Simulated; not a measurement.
## Be2C (Fm-3m):Pd_Be, thermodynamic levels from a 81-atom cell

Wanted: the transition levels of a substitutional impurity in Be2C (Fm-3m), from a cell of 81 host atoms with 1 Be taken out and 1 Pd put in.

Method: place-levels on PBE runs: charge-transition levels and formation energies with image-charge correction and potential alignment at the atomic sites.

**1. The starting structure**

The cell holds 81 atoms: 53 Be, 27 C and 1 Pd. Cell: a = 9.182 Å, b = 9.182 Å, c = 9.182 Å, α = 60.0°, β = 60.0°, γ = 60.0°. It derives from Be2C (space group Fm-3m). Nearest the centre at fractional (0.417, 0.417, 0.417): Pd41 at 0.00 Å, C45 at 1.87 Å, C51 at 1.87 Å, C69 at 1.87 Å, C42 at 1.87 Å, Be4 at 2.16 Å, Be13 at 2.16 Å, Be10 at 2.16 Å.

Screening for the image-charge correction: ε∞ = 6.98, ε0 = 14.93, computed on the host (DFPT, PBE).

The cell's shortest repeat is 9.2 Å.

**2. The runs of each charge state**

A transition level is the Fermi level at which two charge states cost the same, so each charge needs its own total energy, at its own relaxed structure.

Random displacements of about 0.05 Å break the site symmetry at the start, so that the relaxation can reach a distorted minimum if there is one. Forces are taken at the zone centre alone. The cell holds 1 electron more than the neutral one, with a uniform background that keeps it neutral on the whole. The electron count is odd, so at least one spin is unpaired; this run locks the moment at 1 μB.

One state's input; the others differ in charge, spin, start and seed, and in occupations where the table says so.

qm1_M1.relax/input.yaml reads:

```yaml
crystal:
  lattice:
    - [0.0, 6.49259117, 6.49259117]
    - [6.49259117, 0.0, 6.49259117]
    - [6.49259117, 6.49259117, 0.0]
  atoms:
    - { symbol: Be, position: [0.25, 0.25, 0.25] }
    - { symbol: Be, position: [0.08333333, 0.08333333, 0.08333333] }
[... 1 atom line left out ...]
    - { symbol: Be, position: [0.25, 0.25, 0.58333333] }
[... 5 atom lines left out ...]
    - { symbol: Be, position: [0.25, 0.58333333, 0.25] }
[... 2 atom lines left out ...]
    - { symbol: Be, position: [0.25, 0.58333333, 0.58333333] }
[... 3 atom lines left out ...]
    - { symbol: Be, position: [0.08333333, 0.41666667, 0.75] }
[... 5 atom lines left out ...]
    - { symbol: Be, position: [0.08333333, 0.75, 0.41666667] }
[... 4 atom lines left out ...]
    - { symbol: Be, position: [0.58333333, 0.25, 0.25] }
[... 2 atom lines left out ...]
    - { symbol: Be, position: [0.58333333, 0.25, 0.58333333] }
[... 3 atom lines left out ...]
    - { symbol: Be, position: [0.41666667, 0.08333333, 0.75] }
[... 1 atom line left out ...]
    - { symbol: Be, position: [0.58333333, 0.58333333, 0.25] }
[... 3 atom lines left out ...]
    - { symbol: Pd, position: [0.41666667, 0.41666667, 0.41666667] }
    - { symbol: C, position: [0.33333333, 0.33333333, 0.33333333] }
[... 1 atom line left out ...]
    - { symbol: Be, position: [0.41666667, 0.41666667, 0.75] }
    - { symbol: C, position: [0.33333333, 0.33333333, 0.66666667] }
[... 1 atom line left out ...]
    - { symbol: Be, position: [0.41666667, 0.75, 0.08333333] }
[... 2 atom lines left out ...]
    - { symbol: Be, position: [0.41666667, 0.75, 0.41666667] }
    - { symbol: C, position: [0.33333333, 0.66666667, 0.33333333] }
[... 7 atom lines left out ...]
    - { symbol: Be, position: [0.75, 0.08333333, 0.41666667] }
[... 5 atom lines left out ...]
    - { symbol: Be, position: [0.75, 0.41666667, 0.08333333] }
[... 2 atom lines left out ...]
    - { symbol: Be, position: [0.75, 0.41666667, 0.41666667] }
    - { symbol: C, position: [0.66666667, 0.33333333, 0.33333333] }
[... 11 atom lines left out ...]
    - { symbol: C, position: [0.66666667, 0.66666667, 0.66666667] }
  host:
    repeats: [3, 3, 3]
    atoms:
      - { symbol: Be, position: [0.75, 0.75, 0.75] }
      - { symbol: Be, position: [0.25, 0.25, 0.25] }
      - { symbol: C, position: [0.0, 0.0, 0.0] }
total_charge: -1
basis:
  ecutwfc: 420
  xc_grid: 2
hamiltonian:
  xc: pbe
kpoints:
  mp_grid: { grid: [1, 1, 1] }
magnetization:
  spin_polarized: true
  initial_magnetization: 1
  spin_locking: { lock_magnetization: hard }
scf:
  occupations: { method: fixed }
  max_iter: 60
output:
  forces: true
  charged_corrections:
    epsilon: 6.98
    static_epsilon: 14.93
    defect_position: [0.416667, 0.416667, 0.416667]
relax:
  f_tol: 0.01
  max_steps: 80
  random_displacement: { amplitude: 0.05, seed: 8942 }
checkpoint:
  write: "../qm1_M1.relax.run"
  compress: false
  write_wavefunctions: true
  write_every: 100000
```

The run is started by

```console
> dft run input.yaml --threads 2 --pin off --max-ram 3768MiB --backend cpu --events-out ev --progress --plain --runs-dir out
```

The relaxed structure is kept and the sampling changed to a 2×2×2 shifted mesh.

The run of this state that the levels use, under PBE:

qm1_M1.point/input.yaml reads:

```yaml
crystal:
  checkpoint: "../qm1_M1.relax.run"
  host: checkpoint
total_charge: -1
basis:
  ecutwfc: 420
  xc_grid: 2
hamiltonian:
  xc: pbe
kpoints:
  mp_grid: { grid: [2, 2, 2], shift: [0.5, 0.5, 0.5] }
magnetization:
  spin_polarized: true
  initial_magnetization: 1
  spin_locking: { lock_magnetization: hard }
scf:
  occupations: { method: fermi_dirac, width: 0.01 }
  max_iter: 60
output:
  forces: true
  eigenvalues: true
  charged_corrections:
    epsilon: 6.98
    static_epsilon: 14.93
    defect_position: [0.416667, 0.416667, 0.416667]
  eigenstates: { localisation: true }
  populations: true
  efg: {}
  band_densities: [{ bands: [v1, v1] }, { bands: [c1, c1] }]
  write_density: true
  write_potential: true
  volumetric_format: npy
checkpoint:
  read: "../qm1_M1.relax.run"
  write: "../qm1_M1.point.run"
  compress: false
  write_wavefunctions: false
  write_every: 100000
```

Relaxations under PBE at the zone centre alone; times on 2 threads of Arm Neoverse N1, shared host:

```
charge  moment (μB)  occupations        outcome  steps  largest displacement against the far atoms (Å)     time
    −1            1        fixed      converged     10                                            0.25  3.5 min
     0            0        fixed  not converged      -                                               -     28 s
     0            0  fermi-dirac      converged     14                                            0.25  2.1 min
    +1            1        fixed      converged     15                                            0.23  7.2 min
```

Single points under PBE at a 2×2×2 shifted mesh; times on 2 threads of Arm Neoverse N1, shared host:

```
charge  moment (μB)  occupations    outcome     time
    −1            1  fermi-dirac  converged  4.9 min
     0            0  fermi-dirac  converged  2.1 min
    +1            1  fermi-dirac  converged    5 min
```

Distances (Å) from Pd41 to the nearest atoms after relaxation with PBE:

```
charge  moment (μB)      1.      2.      3.      4.       5.       6.
    −1            1  C 2.10  C 2.11  C 2.12  C 2.12  Be 2.21  Be 2.21
     0            0  C 2.08  C 2.11  C 2.11  C 2.11  Be 2.22  Be 2.22
    +1            1  C 2.08  C 2.09  C 2.09  C 2.11  Be 2.22  Be 2.23
```

**3. Placing the levels, PBE**

A charged cell interacts with its images and the background, and its potential has another zero than the host's. place-levels removes the first by a point-charge model, screened by the static dielectric constant since the ions have relaxed around the charge, and the second by comparing potentials at atoms far from the defect.

The host is a run of the defect-free crystal in the same cutoffs, grids and k-points, so that basis and sampling errors cancel in part in the differences. Chemical potentials are energies per atom of Be (hcp) and Pd (fcc), run with the same functional and cutoff.

levels.point.yaml reads:

```yaml
host:
  run: host.point.run
states: [qm1_M1.point.run, q0.point.run, qp1_M1.point.run]
geometry_from:
  qm1_M1.point.run: qm1_M1.relax.run
  q0.point.run: q0.relax_smeared.run
  qp1_M1.point.run: qp1_M1.relax.run
chemical_potentials:
  Be:
    energy: -92.76602
    dataset: <sha256 of the dataset>
  Pd:
    energy: -6972.84336
    dataset: "<sha256 of the dataset>"
```

The run is started by

```console
> dft place-levels levels.point.yaml -- --threads 2 --pin off --max-ram 3768MiB
```

Numbers of over 12 decimals in the logs are rounded to 6 here.

The log of the run:

```text
[... repeated set-up lines and file paths are left out, and long positions are rounded to six places ...]
(+1/0) 0.005 eV beneath the valence edge (-0.187 eV without the band-filling correction), in the valence band
(0/-1) 0.213 eV above the valence edge, 0.958 eV under the conduction edge
formation energy of charge +1: +5.844 eV with the Fermi level at the valence edge
formation energy of charge 0: +5.839 eV with the Fermi level at the valence edge
formation energy of charge -1: +6.052 eV with the Fermi level at the valence edge
  edges by pbe of host.levels_from (<dir>), its mesh sampled to repeats of 18.36 Å (the valence edge +0.220 eV and the conduction edge -0.504 eV from those of the host's own run), gap 1.171 eV; the host is sampled to repeats of 18.36 Å
  the defect's cells are sampled to repeats of 18.36 Å, like sampling
  charge +1: -18687.2996 eV with its correction of +0.538 eV, at epsilon 14.93, aligned at sites: +0.3682 eV, mean over 32 atomic sites at or beyond 4.59 Å from the defect at [0.4167, 0.4167, 0.4167], with +0.000000 for the charge's moments and without [...]
  charge 0: +0.000 eV for its dipole among its images, +0.000 omitted
  charge -1: -18668.0895 eV with its correction of -0.280 eV, at epsilon 14.93, aligned at sites: +0.4506 eV, mean over 32 atomic sites at or beyond 4.59 Å from the defect at [0.4167, 0.4167, 0.4167], with +0.000000 for the charge's moments and without [...]
  of states[2] (qp1_M1.point.run): how wide its charge is, is not read beside other atoms or cores, and a band state would take no correction. [...]
  of states[1] (q0.point.run): its sublattices stand up to 0.0105 Å off the host's, which by the two runs' forces adds about +0.03 eV to its energy against the host's, and moves the band edges: relax the crystal first, and build the cells on it; [...]
  of states[0] (qm1_M1.point.run): how wide its charge is, is not read beside other atoms or cores, and a band state would take no correction. [...]
Finding the band edges on the unit cell
Warning: crystal.symmetry: narrowed to the stabiliser of the k-point mesh — unitary ops 48 → 12; [...]
scf.lower_state_search is light: the run mostly follows only what its SCF or, in some runs, a test of equal spin channels shows. [...]
Engine: dft, aarch64-unknown-linux-gnu
Pseudopotentials: kind: paw
Pseudopotential: Be, paw, valence charge 2, recommended cutoff 420 eV (normal), Be.paw, content sha256 <sha256 of the dataset>
Pseudopotential: C, paw, valence charge 4, recommended cutoff 420 eV (normal), C.paw, content sha256 <sha256 of the dataset>
Functional definition: PBE
  name "PBE"
  cite "Perdew, Burke & Ernzerhof, Phys. Rev. Lett. 77, 3865 (1996) doi:10.1103/PhysRevLett.77.3865"
  parent pbe
  parameter kappa = 0.804
  parameter beta = 0.066725
  exchange = pbe_x(kappa = kappa, mu = beta*pi^2/3)
  correlation = pbe_c(beta = beta)
Crystal: 3 atoms, lattice volume = 20.273 Å³
Basis set: ecut = 420 eV, 411 PW (Γ), exchange–correlation on 48×48×48 points (8 copies of the dense FFT grid, shifted against one another)
Bands: 8, of which v1, the nominal top of the filled ones, is band 4 counted from 1 (3 counted from 0)
Symmetry: 12 space group operations
k-points: 28 of 216
Non-local potential: Be, projectors of the file, l = 0: 2, l = 1: 2, l = 2: 1
Non-local potential: C, projectors of the file, l = 0: 2, l = 1: 2, l = 2: 1
PAW form: soft (Blöchl's): semilocal exchange-correlation on the pseudo side does not see the compensation charge
PAW one-centre angular grid: Be, 110 points (default); XC on 64 Gauss nodes
PAW one-centre angular grid: C, 110 points (default); XC on 64 Gauss nodes
Initial density: superposition of atomic densities (neutral atoms: chi_scale 0, normalization atom), corrected by the library's trained network
Initial wavefunctions: pseudopotential atomic-orbital guess
Functional: x = pbe(κ = 0.804, μ = 0.219515), c = pbe(β = 0.066725)
SCF iter   1: F=—  HF=-437.172266 eV  |F-HF|=—  |Δ(HF+E_count)|=         —  Δρ=6.93e-4  dr2=2.40e-5  ethr=1.77e-3  ⟨swp⟩=6.0  Hψ=1685  notcnv=0
all-band conjugate gradients solve this SCF's bands
preconditioner: auto → none  [insulator: Δε(μ)=1.893 eV  Ē_g=13.909 eV  σ=0.010 eV  W_gap=1.00  n_scr=0 (ndim 8)  ℏωp=23.3 eV  f_vac=0.000  D(μ)=0.00/eV (n_scr^D=0)  ε∞_Penn≈3.8]
SCF iter   2: F=—  HF=-437.172468 eV  |F-HF|=—  |Δ(HF+E_count)|=   2.03e-4  Δρ=3.51e-4  dr2=6.09e-6  ethr=3.00e-7  ⟨swp⟩=2.1  Hψ=643  notcnv=0
SCF iter   3: F=—  HF=-437.172447 eV  |F-HF|=—  |Δ(HF+E_count)|=   2.13e-5  Δρ=1.16e-4  dr2=2.96e-6  ethr=7.61e-8  ⟨swp⟩=2.0  Hψ=336  notcnv=0
SCF iter   4: F=—  HF=-437.172446 eV  |F-HF|=—  |Δ(HF+E_count)|=   8.79e-7  Δρ=3.04e-5  dr2=1.89e-7  ethr=3.70e-8  ⟨swp⟩=2.1  Hψ=314  notcnv=0
iter 5 did not close the SCF: its close was put off for the readings that it lacked (scf_convergence_deferred on its scf_iter line)
SCF iter   5: F=-437.172446 eV  HF=-437.172446 eV  |F-HF|=2.45e-9  |Δ(HF+E_count)|=   4.03e-8  Δρ=4.75e-6  dr2=4.30e-9  ethr=2.36e-9  ⟨swp⟩=2.2  Hψ=320  notcnv=0
SCF iter   6: F=-437.172446 eV  HF=-437.172446 eV  |F-HF|=1.02e-10  |Δ(HF+E_count)|=  5.50e-10  Δρ=9.50e-7  dr2=1.71e-10  ethr=5.37e-11  ⟨swp⟩=1.0  Hψ=658  notcnv=0
SCF 1 converged in 6 iterations: F = -437.172446 eV  dr2 = 1.71e-10
  greatest PAW one-centre occupation: 0.622 electrons in one spin orbital (limit 2), on the C atom at site 2 (counted from 0), in its partial waves of l = 0
NSCF: frozen V_eff on 32 k-points
NSCF: frozen V_eff on 32 k-points
[...]
SCF converged after 6 iterations
Free energy (F): -437.172446 eV
Harris-Foulkes:  -437.172446 eV  (|F-HF|=1.02e-10)
Internal energy: -437.172446 eV  (E = F + TS)
E sigma→0 (E₀):  -437.172446 eV
Fermi energy:    10.317386 eV
--- Per-component energies (eV) ---
  E_band       = 25.248913
  E_kinetic    = 135.310953
  E_local      = -87.331747  (includes V_loc(G=0)·N_el)
  E_nonlocal   = 35.300948
  E_hartree    = 27.453488
  E_xc         = -89.306891
  E_vxc        = -103.451708  (∫ρ·V_xc dr)
  E_paw        = -218.377726  (= ΣΔE_a)
  E_vpaw       = -9.486625  (= ΣTr[D̂ρ^β])
  E_aug_tail   = 0.000007  (compensation charges beyond the density's cutoff)
  E_ewald      = -240.221477
  E_smearing   = -0.000000  (= −TS)
  E_closure    = 0.000000  (closes the sum)
  Σ components = -437.172446   (vs F -437.172446, Δ=0.00e0)
  [band-id]    e_kinetic+e_local+e_nonlocal+2·e_hartree+e_vxc+e_vpaw+e_augmentation_tail = 25.248803   (vs E_band 25.248913, Δ=-1.10e-4)
--- Band table (eV; the first three rows and the last of 28) ---
  k-point 0: bands = ["-5.3329", "8.6147", "9.3720", "9.3720", "14.0503", "14.0503", "14.3658", "16.6096"]
  k-point 1: bands = ["-4.7504", "6.0533", "7.6971", "9.0942", "14.7217", "15.3569", "15.9221", "17.3562"]
  [... further k-points left out ...]
  band table: 8 of 8 bands, residual norms ≤ 1.0e-3 eV; checked for missing levels (by up to 4 random probe vectors, on a GPU possibly others besides, in at most 1 round, or by a solve in the whole basis): settled at every k-point
Analysis tables were printed to stdout; those that stand in <dir> are files there too
```

The job ended after 2.9 s (2 threads of Arm Neoverse N1, shared host).

Under PBE the gap is 1.17 eV, (+1/0) 0.00 (with band filling), (0/−1) 0.21 eV.

Levels between the charges placed, in eV above the valence top:

```
     gap (eV)  (+1/0)  (0/−1)
PBE      1.17    0.00    0.21
```

Corrections by state:

```
charge  moment (μB)  image terms and alignment (eV)  band filling (eV)  ε used  over the lowest of its charge, as the program ranks them, band filling apart (eV)
    +1          1.0                           0.538             -0.182   14.93                                                                              0.000
     0          0.0                           0.000                  -       -                                                                              0.000
    −1          1.0                          -0.280                  -   14.93                                                                              0.000
```

From the program's caveats on the states, each cut to its opening words:

- charge +1 (1 μB), −1 (1 μB): how wide its charge is, is not read beside other atoms or cores, and a band state would take no correction
- charge +1 (1 μB): a band-filling correction moves a carrier to the host's band edge, which changes its energy by -0.182 eV
- charge +1 (1 μB): the host's ions (past the first shell or, of a walk that freed a part, those that it held) aren't shown at rest: they stand up to 0.095 Å off their sites, 1.00 [...]
- charge +1 (1 μB): its sublattices stand up to 0.0085 Å off the host's, which by the two runs' forces adds about +0.03 eV to its energy against the host's, and moves the band [...]
- charge +1 (1 μB): its displacements don't fall off away from the defect: farther atoms stand 0.014 Å off the host's places
- charge +1 (1 μB): its moments are held at its close (magnetization.spin_locking), by a field of 0.002 eV a Bohr magneton, and its energy and levels are of the state that this [...]
- charge 0: its sublattices stand up to 0.0105 Å off the host's, which by the two runs' forces adds about +0.03 eV to its energy against the host's, and moves the band [...]
- charge 0: its displacements don't fall off away from the defect: farther atoms stand 0.013 Å off the host's places
- charge −1 (1 μB): the host's ions (past the first shell or, of a walk that freed a part, those that it held) aren't shown at rest: they stand up to 0.078 Å off their sites, 0.64 [...]
- charge −1 (1 μB): its moments are held at its close (magnetization.spin_locking), by a field of 0.070 eV a Bohr magneton, and its energy and levels are of the state that this [...]

The host's formation energy from the elements is -0.278 eV per atom; it sets how far the chemical potentials can move.

Limit set by the element alone; other compounds of these elements are not counted. Chemical potentials from the elements' reference states: Be 0.00 eV, C -0.83 eV, Pd 0.00 eV. Formation energy by charge state (Be-rich; gap 1.17 eV):

```
charge  at valence top (eV)  at conduction bottom (eV)  correction included (eV)
    +1                 5.84                       7.01                      0.36
     0                 5.84                       5.84                      0.00
    −1                 6.05                       4.88                     -0.28
```

(Fermi level (eV), lowest formation energy (eV)): (0.00, 5.84), (0.11, 5.84), (0.21, 5.84), (0.32, 5.73), (0.43, 5.63), (0.53, 5.52), (0.64, 5.41), (0.75, 5.31), (0.85, 5.20), (0.96, 5.09), (1.06, 4.99), (1.17, 4.88)

Limit set by the element alone; other compounds of these elements are not counted. Chemical potentials from the elements' reference states: C 0.00 eV, Be -0.42 eV, Pd 0.00 eV. Formation energy by charge state (C-rich; gap 1.17 eV):

```
charge  at valence top (eV)  at conduction bottom (eV)  correction included (eV)
    +1                 5.43                       6.60                      0.36
     0                 5.42                       5.42                      0.00
    −1                 5.64                       4.47                     -0.28
```

Fermi level (eV), lowest formation energy (eV) and a bar from the least value:
```
     0.00       5.42 ##############################
     0.11       5.42 ##############################
     0.21       5.42 ##############################
     0.32       5.32 ###########################
     0.43       5.21 #######################
     0.53       5.10 ####################
     0.64       5.00 #################
     0.75       4.89 #############
     0.85       4.78 ##########
     0.96       4.68 #######
     1.06       4.57 ###
     1.17       4.47
```

(Continued in part 2 of 2.)

[Logs are printed without paths, hosts, clocks, repeated set-up lines and the standing remarks that a program may print on its own settings, such as how far it seeks lower states.]

[Hosts, paths, dates, database ids (printed as entryN), source tags and the programs' standing remarks are cut or masked in the printed files.]

[Where a table of states has a column of steps, it counts the stored structures, which are thinned; the runs took as many ionic steps or more.]

[A defect's name tells the site on which it was built; relaxed atoms can leave that site.]

[For some hosts the program warned that the k-mesh of the response run may be too coarse for force constants and the static dielectric constant; such warnings are not shown here.]
